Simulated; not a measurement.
System: MnS (Alabandite), space group Fm-3m.

Symmetry: Fm-3m, No. 225, cubic system. The conventional cell has a = 5.224 Å, b = 5.224 Å, c = 5.224 Å, α = 90.00°, β = 90.00°, γ = 90.00°. Nearest to Mn lie 6 S at 2.61 Å. Nearest to S lie 6 Mn at 2.61 Å. Farther neighbours and most contacts between anions are not listed.

```
Mn S
1.0
     0.00000    2.61180    2.61180
     2.61180    0.00000    2.61180
     5.22360    5.22360    0.00000
Mn S
2 2
Direct
  0.00000 0.00000 0.00000
  0.00000 0.00000 0.50000
  0.50000 0.50000 0.25000
  0.50000 0.50000 0.75000
```

Method: PBEsol with U = 4 eV on Mn d; plane-wave spin-polarised DFT, collinear, default PAW files, exchange couplings from one run's states. Run with cutoff 420 eV, 10×10×5 k-mesh, Fermi-Dirac occupations, smearing width 0.1 eV, search for lower states off, 10×10×5 mesh for the sums, bands up to c42, starting moments 4.4 -4.4 0 0 μB. Functional: PBEsol with U = 4 eV on Mn d. Couplings at constrained moments. The cell is a database entry; whether it is the phase that this substance takes at low temperature was not checked, so the results belong to this structure alone. The program's own search for lower states was off in the run that this rests on.

Adiabatic magnons with no anisotropy gap and no damping.

**Question.** What does the calculation give for the magnon branches?

Without anisotropy a common turn of all spins costs nothing, so the lowest branch starts at zero at Γ. It rises linearly in q, as in an antiferromagnet. The highest branch reaches 11.7 meV on this path, at T. No branch goes negative on this path.

Magnon branches along the path, in meV:

| point | branch 1 | branch 2 |
| --- | --- | --- |
| Γ | 0.0 | 0.0 |
| 0.45 of the way | 7.6 | 7.6 |
| T | 11.7 | 11.7 |
| 0.45 of the way | 9.3 | 9.3 |
| H2 | 8.1 | 8.1 |
| 0.45 of the way | 8.0 | 8.0 |
| H0 | 8.1 | 8.1 |
| 0.45 of the way | 7.8 | 7.8 |
| L | 8.7 | 8.7 |
| 0.45 of the way | 9.2 | 9.2 |
| Γ | 0.0 | 0.0 |
| 0.45 of the way | 9.3 | 9.3 |
| S0 | 8.0 | 8.0 |

The magnon branches as a text plot (rows in meV; labels by their first letter):

```
   11.4 |     ***
   10.9 |        *
   10.4 |    *    *
   10.0 |
    9.5 |          **                        *          **
    9.0 |   *        *****                 ** *
    8.5 |                 *          ******           **  *
    8.0 |                  ******* **          **               *
    7.5 |                         *                        **  *
    7.0 |                                                    **
    6.6 |                                            *
    6.1 |  *
    5.6 |                                        *
    5.1 |
    4.6 | *
    4.1 |
    3.6 |                                           *
    3.2 |                                         *
    2.7 |
    2.2 |
    1.7 |*
    1.2 |
    0.7 |
    0.2 |                                          *
         Γ     T           H   H       L           Γ            S
```

The run (SCF, exchange couplings and bands, from a saved state, PBEsol+U, spin-polarised, MnS, 4 atoms, k-mesh 10×10×5, cutoff 420 eV) took 3.9 min on 4 threads of Arm Neoverse V1, shared host. The earlier runs whose files it reads are not counted.

[Logs and program files are shortened in this print: banners, set-up blocks, solver, clock and traceback lines can be left out without a mark of their own.]

[Logs are printed without paths, hosts, clocks, repeated set-up lines and the standing remarks that a program may print on its own settings, such as how far it seeks lower states.]

[Hosts, paths, dates, database ids (printed as entryN), source tags and the programs' standing remarks are cut or masked in the printed files.]

[Where a cell is said to come from a database of computed structures, the database is the Materials Project.]
